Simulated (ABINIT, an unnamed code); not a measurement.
# A GW chain in ABINIT: Ba2H3I (P-3m1), part 2 of 3

Wanted: ground state, empty states, screening and self-energy for Ba2H3I (P-3m1).

ABINIT 10.8.3.22 (patched build); LDA and many-body steps on it, plane waves. Known limits of the many-body steps: not at the basis limit; no spin-orbit coupling; coarse k mesh.

So far. Step 2 (Ground state): The gap is indirect, with the least direct gap 0.36 eV higher.

### 3. Bands along the symmetry lines

Level of this step: DFT, LDA, plane waves, norm-conserving pseudopotentials (ABINIT).

Levels along a band path, at the cheap level, show where the edges lie and whether the meshes to come will hold them.

File run.abi:

```
acell 3*1.0 Angstrom
rprim 
  4.536403231722 0.000000000020 0.000000000000
  -2.268201615878 3.928640440471 0.000000000000
  0.000000000000 0.000000000000 8.119554120000
ntypat 3
znucl 56 1 53
natom 6
typat 1 1 2 2 2 3
xred 
  0.666666666667 0.333333333333 0.684719380000
  0.333333333333 0.666666666667 0.315280620000
  0.666666666667 0.333333333333 0.356100520000
  0.333333333333 0.666666666667 0.643899480000
  0.000000000000 0.000000000000 0.500000000000
  0.000000000000 0.000000000000 0.000000000000
pp_dirpath "pseudos"
pseudos "Ba.upf, H.upf, I.upf"
ecut 31
iscf -2
irdden 1
kptopt 0
nkpt 75
kpt 
  0.00000000 0.00000000 0.00000000
  0.06250000 0.00000000 0.00000000
  0.12500000 0.00000000 0.00000000
  0.18750000 0.00000000 0.00000000
  0.25000000 0.00000000 0.00000000
  0.31250000 0.00000000 0.00000000
  0.37500000 0.00000000 0.00000000
  0.43750000 0.00000000 0.00000000
  0.50000000 0.00000000 0.00000000
  0.47916667 0.04166667 0.00000000
  0.45833333 0.08333333 0.00000000
  0.43750000 0.12500000 0.00000000
  0.41666666 0.16666666 0.00000000
  0.39583333 0.20833333 0.00000000
  0.37500000 0.25000000 0.00000000
  0.35416666 0.29166666 0.00000000
  0.33333333 0.33333333 0.00000000
  0.29166666 0.29166666 0.00000000
  0.25000000 0.25000000 0.00000000
  0.20833333 0.20833333 0.00000000
  0.16666666 0.16666666 0.00000000
  0.12500000 0.12500000 0.00000000
  0.08333333 0.08333333 0.00000000
  0.04166667 0.04166667 0.00000000
  0.00000000 0.00000000 0.00000000
  0.00000000 0.00000000 0.06250000
  0.00000000 0.00000000 0.12500000
  0.00000000 0.00000000 0.18750000
  0.00000000 0.00000000 0.25000000
  0.00000000 0.00000000 0.31250000
  0.00000000 0.00000000 0.37500000
  0.00000000 0.00000000 0.43750000
  0.00000000 0.00000000 0.50000000
  0.06250000 0.00000000 0.50000000
  0.12500000 0.00000000 0.50000000
  0.18750000 0.00000000 0.50000000
  0.25000000 0.00000000 0.50000000
  0.31250000 0.00000000 0.50000000
  0.37500000 0.00000000 0.50000000
  0.43750000 0.00000000 0.50000000
  0.50000000 0.00000000 0.50000000
  0.47916667 0.04166667 0.50000000
  0.45833333 0.08333333 0.50000000
  0.43750000 0.12500000 0.50000000
  0.41666666 0.16666666 0.50000000
  0.39583333 0.20833333 0.50000000
  0.37500000 0.25000000 0.50000000
  0.35416666 0.29166666 0.50000000
  0.33333333 0.33333333 0.50000000
  0.29166666 0.29166666 0.50000000
  0.25000000 0.25000000 0.50000000
  0.20833333 0.20833333 0.50000000
  0.16666666 0.16666666 0.50000000
  0.12500000 0.12500000 0.50000000
  0.08333333 0.08333333 0.50000000
  0.04166667 0.04166667 0.50000000
  0.00000000 0.00000000 0.50000000
  0.50000000 0.00000000 0.50000000
  0.50000000 0.00000000 0.43750000
  0.50000000 0.00000000 0.37500000
  0.50000000 0.00000000 0.31250000
  0.50000000 0.00000000 0.25000000
  0.50000000 0.00000000 0.18750000
  0.50000000 0.00000000 0.12500000
  0.50000000 0.00000000 0.06250000
  0.50000000 -0.00000000 0.00000000
  0.33333333 0.33333333 0.50000000
  0.33333333 0.33333333 0.43750000
  0.33333333 0.33333333 0.37500000
  0.33333333 0.33333333 0.31250000
  0.33333333 0.33333333 0.25000000
  0.33333333 0.33333333 0.18750000
  0.33333333 0.33333333 0.12500000
  0.33333333 0.33333333 0.06250000
  0.33333333 0.33333333 0.00000000
istwfk *1
nband 22
nbdbuf 2
tolwfr 1e-08
nstep 40
prtwf 0
prtvol 0
indata_prefix "in"
outdata_prefix "out"
tmpdata_prefix "tmp"
```

On the command line:

```bash
> abinit run.abi > log
```

Numbers of over 12 decimals in the logs are rounded to 6 here.

What it wrote:

```text
.Version 10.8.3.22 of ABINIT. v10.8.2 released Aug 2026.

 Symmetries : space group P-3 m 1 (#164); Bravais hP (primitive hexag.)
[... echo of the input left out ...]
== DATASET  1 ==================================================================
-   mpi_nproc: 1, omp_nthreads: -1 (-1 if OMP is not activated)

--- !DatasetInfo
iteration_state: {dtset: 1, }
dimensions: {natom: 6, nkpt: 75, mband: 22, nsppol: 1, nspinor: 1, nspden: 1, mpw: 8102, }
cutoff_energies: {ecut:  31.0, pawecutdg:  -1.0, }
electrons: {nelect:   3.00000000E+01, charge:   0.00000000E+00, occopt:   1.00000000E+00, tsmear:   1.00000000E-02, }

 Real(R)+Recip(G) space primitive vectors, cartesian coordinates (Bohr,Bohr^-1):
 R(1)=  8.5725597  0.0000000  0.0000000  G(1)=  0.1166513  0.0673486  0.0000000
 R(2)= -4.2862799  7.4240545  0.0000000  G(2)=  0.0000000  0.1346973  0.0000000
 R(3)=  0.0000000  0.0000000 15.3437336  G(3)=  0.0000000  0.0000000  0.0651732
 Unit cell volume ucvol=  9.7652354E+02 bohr^3
 Angles (23,13,12)=  9.00000000E+01  9.00000000E+01  1.20000000E+02 degrees

 getcut: wavevector=  0.0000  0.0000  0.0000  ngfft=  45  45  80
         ecut(hartree)=     31.000   => boxcut(ratio)=   2.04784

--- Pseudopotential description ------------------------------------------------
- Ba Generated using ONCVPSP code by D. R. Hamann
- 56.00000  10.00000  180309                  znucl, zion, pspdat
12 -1012 2 -1 1912                            pspcod,pspxc,lmax,lloc,mmax
     nproj     2     2     2
  pspatm : epsatm=   25.95172157
         --- l  ekb(1:nproj) -->
             0    6.668455    0.685657
             1    5.046948    0.410312
             2    2.551809    0.419281
 pspatm: atomic psp has been read  and splines computed

- H Generated using ONCVPSP code by D. R. Hamann
-  1.00000   1.00000  180309                  znucl, zion, pspdat
12 -1012 1 -1 1180                            pspcod,pspxc,lmax,lloc,mmax
     nproj     2     1     0
  pspatm : epsatm=    0.35439867
         --- l  ekb(1:nproj) -->
[...]
1   -0.275071
 pspatm: atomic psp has been read  and splines computed

- I Generated using ONCVPSP code by D. R. Hamann
- 53.00000   7.00000  180309                  znucl, zion, pspdat
12 -1012 2 -1 1182                            pspcod,pspxc,lmax,lloc,mmax
     nproj     2     2     2
  pspatm : epsatm=   17.18700033
         --- l  ekb(1:nproj) -->
[...]
pspatm: atomic psp has been read  and splines computed

--------------------------------------------------------------------------------

================================================================================
 prteigrs : about to open file out_EIG
 Non-SCF case, kpt    1 (  0.00000  0.00000  0.00000), residuals and eigenvalues=
  5.10E-09  2.70E-09  2.16E-09  3.44E-09  2.06E-09  7.57E-09  3.96E-09  4.69E-09
[...]
2.4796E-01  2.6050E-01  2.7610E-01  2.9214E-01
[...]
Non-SCF case, kpt   74 (  0.33333  0.33333  0.06250), residuals and eigenvalues=
[...]
Non-SCF case, kpt   75 (  0.33333  0.33333  0.00000), residuals and eigenvalues=
[...]
--- !ResultsGS
iteration_state: {dtset: 1, }
comment   : Summary of ground state results
lattice_vectors:
- [  8.5725597,   0.0000000,   0.0000000, ]
- [ -4.2862799,   7.4240545,   0.0000000, ]
- [  0.0000000,   0.0000000,  15.3437336, ]
lattice_lengths: [   8.57256,    8.57256,   15.34373, ]
lattice_angles: [ 90.000,  90.000, 120.000, ] # degrees, (23, 13, 12)
lattice_volume:   9.7652354E+02
convergence: {deltae:  0.000E+00, res2:  0.000E+00, residm:  9.964E-09, diffor:  0.000E+00, }
etotal    :  -7.12747994E+01
entropy   :   0.00000000E+00
fermie    :   1.44718785E-01
cartesian_stress_tensor: null
pressure_GPa: null
xred      :
- [  6.6667E-01,   3.3333E-01,   6.8472E-01, Ba]
- [  3.3333E-01,   6.6667E-01,   3.1528E-01, Ba]
- [  6.6667E-01,   3.3333E-01,   3.5610E-01,  H]
- [  3.3333E-01,   6.6667E-01,   6.4390E-01,  H]
- [  0.0000E+00,   0.0000E+00,   5.0000E-01,  H]
- [  0.0000E+00,   0.0000E+00,   0.0000E+00,  I]
cartesian_forces: null
force_length_stats: {min: null, max: null, mean: null, }

 Integrated electronic density in atomic spheres:
 ------------------------------------------------
 Atom  Sphere_radius  Integrated_density
[...]
================================================================================

 ----iterations are completed or convergence reached----

 Mean square residual over all n,k,spin=   52.452E-10; max=  99.638E-10
 reduced coordinates (array xred) for    6 atoms
[...]
0.000000000000      0.000000000000      0.500000000000
       0.000000000000      0.000000000000      0.000000000000

 cartesian coordinates (angstrom) at end:
[...]
5      0.000000     0.000000     4.059777
    6      0.000000     0.000000     0.000000
 length scales=  1.889726125908  1.889726125908  1.889726125908 bohr
              =  1.000000000000  1.000000000000  1.000000000000 angstroms
 prteigrs : about to open file out_EIG
 Eigenvalues (hartree) for nkpt=  75  k points:
 kpt#   1, nband= 22, wtk=  1.00000, kpt=  0.0000  0.0000  0.0000 (reduced coord)
[...]
kpt#   2, nband= 22, wtk=  1.00000, kpt=  0.0625  0.0000  0.0000 (reduced coord)
[...]
kpt#   3, nband= 22, wtk=  1.00000, kpt=  0.1250  0.0000  0.0000 (reduced coord)
[...]
kpt#  74, nband= 22, wtk=  1.00000, kpt=  0.3333  0.3333  0.0625 (reduced coord)
[...]
0.22838    0.25192    0.29789    0.31351    0.31351    0.35942
 kpt#  75, nband= 22, wtk=  1.00000, kpt=  0.3333  0.3333  0.0000 (reduced coord)
  -0.86397   -0.86397   -0.34657   -0.33088   -0.33088   -0.31729   -0.31480   -0.31480
  -0.31291    0.01575    0.01575    0.02480    0.07012    0.07601    0.07601    0.22767
   0.22767    0.25163    0.29811    0.31400    0.31400    0.36067

== END DATASET(S) ==============================================================
================================================================================

 -outvars: echo values of variables after computation  --------
            nband          22
             nkpt          75
          spgroup         164
 [... the other variables as echoed above ...]

 Calculation completed.
```

This step gave:

- gap: 1.962 eV
- k of the valence top: 0, 0, 0.5
- k of the conduction bottom: 0.5, 0, 0.5
- least direct gap: 2.324 eV

The gap is 1.962 eV, as in the run before at this level.

The electronic bands at the labelled points (eV, zero at the top of the highest filled band):

```csv
point,band 12,band 13,band 14,band 15,band 16,band 17,band 18,band 19
Γ,-2.39,-2.39,-2.23,-0.05,2.42,2.50,2.50,2.59
halfway,-2.65,-2.58,-2.27,-1.13,2.83,2.85,3.03,3.15
M,-2.76,-2.33,-1.93,-1.77,2.57,3.04,3.22,3.58
halfway,-3.04,-2.15,-1.94,-1.81,2.33,2.80,2.92,3.77
K,-3.26,-2.03,-1.87,-1.87,2.26,2.26,2.91,4.17
halfway,-2.72,-2.54,-2.25,-1.32,2.74,2.86,3.04,3.06
Γ,-2.39,-2.39,-2.23,-0.05,2.42,2.50,2.50,2.59
halfway,-2.40,-2.40,-2.25,-0.03,2.40,2.40,2.47,2.81
A,-2.41,-2.41,-2.31,0.00,2.32,2.32,2.44,3.11
halfway,-2.57,-2.48,-2.28,-1.23,2.12,2.56,2.85,3.43
L,-2.73,-2.19,-2.11,-1.90,1.96,2.69,2.86,4.34
halfway,-3.06,-2.07,-2.05,-1.94,2.48,2.76,2.87,4.21
H,-3.30,-2.02,-1.94,-1.94,2.92,2.92,3.09,4.33
halfway,-2.81,-2.40,-2.22,-1.41,1.99,2.97,2.99,3.27
A,-2.41,-2.41,-2.31,0.00,2.32,2.32,2.44,3.11
jump to L,-2.73,-2.19,-2.11,-1.90,1.96,2.69,2.86,4.34
halfway,-2.74,-2.29,-1.94,-1.89,2.24,2.90,2.93,3.73
M,-2.76,-2.33,-1.93,-1.77,2.57,3.04,3.22,3.58
jump to H,-3.30,-2.02,-1.94,-1.94,2.92,2.92,3.09,4.33
halfway,-3.28,-2.02,-1.91,-1.91,2.54,2.54,3.01,4.15
K,-3.26,-2.03,-1.87,-1.87,2.26,2.26,2.91,4.17
```

### 4. Empty states on the mesh, 3×3×1 mesh, 274 bands

The sums over transitions need many empty states on a uniform mesh; this step solves for them.

File run.abi:

```
acell 3*1.0 Angstrom
rprim 
  4.536403231722 0.000000000020 0.000000000000
  -2.268201615878 3.928640440471 0.000000000000
  0.000000000000 0.000000000000 8.119554120000
ntypat 3
znucl 56 1 53
natom 6
typat 1 1 2 2 2 3
xred 
  0.666666666667 0.333333333333 0.684719380000
  0.333333333333 0.666666666667 0.315280620000
  0.666666666667 0.333333333333 0.356100520000
  0.333333333333 0.666666666667 0.643899480000
  0.000000000000 0.000000000000 0.500000000000
  0.000000000000 0.000000000000 0.000000000000
pp_dirpath "pseudos"
pseudos "Ba.upf, H.upf, I.upf"
ecut 31
ngkpt 3 3 1
nshiftk 1
shiftk 0 0 0
kptopt 1
chksymbreak 0
iscf -2
irdden 1
istwfk *1
nband 274
nbdbuf 24
tolwfr 1e-09
nstep 60
prtvol 0
indata_prefix "in"
outdata_prefix "out"
tmpdata_prefix "tmp"
```

On the command line:

```bash
> abinit run.abi > log
```

What it wrote:

```text
.Version 10.8.3.22 of ABINIT. v10.8.2 released Aug 2026.

 Symmetries : space group P-3 m 1 (#164); Bravais hP (primitive hexag.)
[... echo of the input left out ...]
== DATASET  1 ==================================================================
-   mpi_nproc: 1, omp_nthreads: -1 (-1 if OMP is not activated)

--- !DatasetInfo
iteration_state: {dtset: 1, }
dimensions: {natom: 6, nkpt: 3, mband: 274, nsppol: 1, nspinor: 1, nspden: 1, mpw: 8061, }
cutoff_energies: {ecut:  31.0, pawecutdg:  -1.0, }
electrons: {nelect:   3.00000000E+01, charge:   0.00000000E+00, occopt:   1.00000000E+00, tsmear:   1.00000000E-02, }

 Real(R)+Recip(G) space primitive vectors, cartesian coordinates (Bohr,Bohr^-1):
 R(1)=  8.5725597  0.0000000  0.0000000  G(1)=  0.1166513  0.0673486  0.0000000
 R(2)= -4.2862799  7.4240545  0.0000000  G(2)=  0.0000000  0.1346973  0.0000000
 R(3)=  0.0000000  0.0000000 15.3437336  G(3)=  0.0000000  0.0000000  0.0651732
 Unit cell volume ucvol=  9.7652354E+02 bohr^3
 Angles (23,13,12)=  9.00000000E+01  9.00000000E+01  1.20000000E+02 degrees

 getcut: wavevector=  0.0000  0.0000  0.0000  ngfft=  45  45  80
         ecut(hartree)=     31.000   => boxcut(ratio)=   2.04784

--- Pseudopotential description ------------------------------------------------
- Ba Generated using ONCVPSP code by D. R. Hamann
- 56.00000  10.00000  180309                  znucl, zion, pspdat
12 -1012 2 -1 1912                            pspcod,pspxc,lmax,lloc,mmax
     nproj     2     2     2
  pspatm : epsatm=   25.95172157
         --- l  ekb(1:nproj) -->
             0    6.668455    0.685657
             1    5.046948    0.410312
             2    2.551809    0.419281
 pspatm: atomic psp has been read  and splines computed

- H Generated using ONCVPSP code by D. R. Hamann
-  1.00000   1.00000  180309                  znucl, zion, pspdat
12 -1012 1 -1 1180                            pspcod,pspxc,lmax,lloc,mmax
     nproj     2     1     0
  pspatm : epsatm=    0.35439867
         --- l  ekb(1:nproj) -->
[...]
1   -0.275071
 pspatm: atomic psp has been read  and splines computed

- I Generated using ONCVPSP code by D. R. Hamann
- 53.00000   7.00000  180309                  znucl, zion, pspdat
12 -1012 2 -1 1182                            pspcod,pspxc,lmax,lloc,mmax
     nproj     2     2     2
  pspatm : epsatm=   17.18700033
         --- l  ekb(1:nproj) -->
[...]
pspatm: atomic psp has been read  and splines computed

--------------------------------------------------------------------------------

================================================================================
 prteigrs : about to open file out_EIG
 Non-SCF case, kpt    1 (  0.00000  0.00000  0.00000), residuals and eigenvalues=
  2.41E-10  3.98E-10  3.94E-10  3.26E-10  1.85E-10  3.45E-10  1.59E-10  2.36E-10
  8.61E-10  1.00E-10  9.37E-11  6.40E-11  1.66E-10  1.04E-10  1.28E-10  7.13E-11
  8.52E-11  1.42E-10  7.91E-11  1.06E-10  9.90E-11  1.30E-10  1.30E-10  1.32E-10
[...]
2.01E-04  5.55E-04
 -8.6664E-01 -8.6348E-01 -3.5862E-01 -3.1490E-01 -3.1484E-01 -3.1484E-01
 -3.1385E-01 -3.1023E-01 -3.1023E-01  4.1066E-03  9.2767E-03  5.6982E-02
  5.6982E-02  6.2810E-02  1.4282E-01  2.3366E-01  2.3654E-01  2.3654E-01
[...]
2.8868E+00  2.8868E+00  2.8868E+00  2.8961E+00  2.9112E+00  2.9112E+00
  2.9222E+00  2.9222E+00  2.9281E+00  2.9518E+00  2.9519E+00  2.9554E+00
  2.9555E+00  2.9742E+00  2.9748E+00  3.0024E+00
 prteigrs : prtvol=0 or 1, do not print more k-points.

--- !ResultsGS
iteration_state: {dtset: 1, }
comment   : Summary of ground state results
lattice_vectors:
- [  8.5725597,   0.0000000,   0.0000000, ]
- [ -4.2862799,   7.4240545,   0.0000000, ]
- [  0.0000000,   0.0000000,  15.3437336, ]
lattice_lengths: [   8.57256,    8.57256,   15.34373, ]
lattice_angles: [ 90.000,  90.000, 120.000, ] # degrees, (23, 13, 12)
lattice_volume:   9.7652354E+02
convergence: {deltae:  0.000E+00, res2:  0.000E+00, residm:  9.961E-10, diffor:  0.000E+00, }
etotal    :  -7.12747994E+01
entropy   :   0.00000000E+00
fermie    :   1.44718785E-01
cartesian_stress_tensor: null
pressure_GPa: null
xred      :
- [  6.6667E-01,   3.3333E-01,   6.8472E-01, Ba]
- [  3.3333E-01,   6.6667E-01,   3.1528E-01, Ba]
- [  6.6667E-01,   3.3333E-01,   3.5610E-01,  H]
- [  3.3333E-01,   6.6667E-01,   6.4390E-01,  H]
- [  0.0000E+00,   0.0000E+00,   5.0000E-01,  H]
- [  0.0000E+00,   0.0000E+00,   0.0000E+00,  I]
cartesian_forces: null
force_length_stats: {min: null, max: null, mean: null, }

 Integrated electronic density in atomic spheres:
 ------------------------------------------------
 Atom  Sphere_radius  Integrated_density
[...]
================================================================================

 ----iterations are completed or convergence reached----

 Mean square residual over all n,k,spin=   32.749E-11; max=  99.613E-11
 reduced coordinates (array xred) for    6 atoms
[...]
0.000000000000      0.000000000000      0.500000000000
       0.000000000000      0.000000000000      0.000000000000

 cartesian coordinates (angstrom) at end:
    1      2.268202     1.309547     5.559616
    2     -1.133e-11     2.619094     2.559938
    3      2.268202     1.309547     2.891377
    4     -1.133e-11     2.619094     5.228177
    5      0.000000     0.000000     4.059777
    6      0.000000     0.000000     0.000000
 length scales=  1.889726125908  1.889726125908  1.889726125908 bohr
              =  1.000000000000  1.000000000000  1.000000000000 angstroms
 prteigrs : about to open file out_EIG
 Eigenvalues (hartree) for nkpt=   3  k points:
 kpt#   1, nband=274, wtk=  0.11111, kpt=  0.0000  0.0000  0.0000 (reduced coord)
[...]
2.87053    2.87053    2.88681    2.88681    2.88685    2.89610    2.91121    2.91121
   2.92217    2.92217    2.92807    2.95177    2.95191    2.95536    2.95554    2.97424
   2.97477    3.00236
 prteigrs : prtvol=0 or 1, do not print more k-points.

== END DATASET(S) ==============================================================
================================================================================

 -outvars: echo values of variables after computation  --------
            nband         274
             nkpt           3
          spgroup         164
 [... the other variables as echoed above ...]

 Calculation completed.
```

This step gave:

```
gap                                                           : 2.309 eV
k of the valence top                                          : 0, 0, 0
k of the conduction bottom                                    : 0.3333, 0.3333, 0
least direct gap                                              : 2.472 eV
k points computed                                             : 3
lowest point of the top converged band, above the valence top : 71.5978 eV
```

On this mesh the gap is 2.309 eV. The earlier step found 1.962 eV, so this mesh misses an edge.

[end of part 2 of 3]

[Paths, hosts, dates, memory and timing lines, banners, echoed tables and standing remarks are left out of the program output.]

[Logs are printed without paths, hosts, clocks, repeated set-up lines and the standing remarks that a program may print on its own settings, such as how far it seeks lower states.]

[Runs of the session that timed out or met a known fault of the program may be left out.]

[Hosts, paths, dates, database ids (printed as entryN), source tags and the programs' standing remarks are cut or masked in the printed files.]

[G0W0 gaps are taken among the corrected bands and points alone; a level outside them can change the order at an edge.]

[Where the unnamed code stands beside ABINIT at settings called matched, ABINIT's density can come from a denser mesh and the files from another edition; pairs whose starting gaps differed by over 0.03 eV were left out, so agreement reads better than it is.]
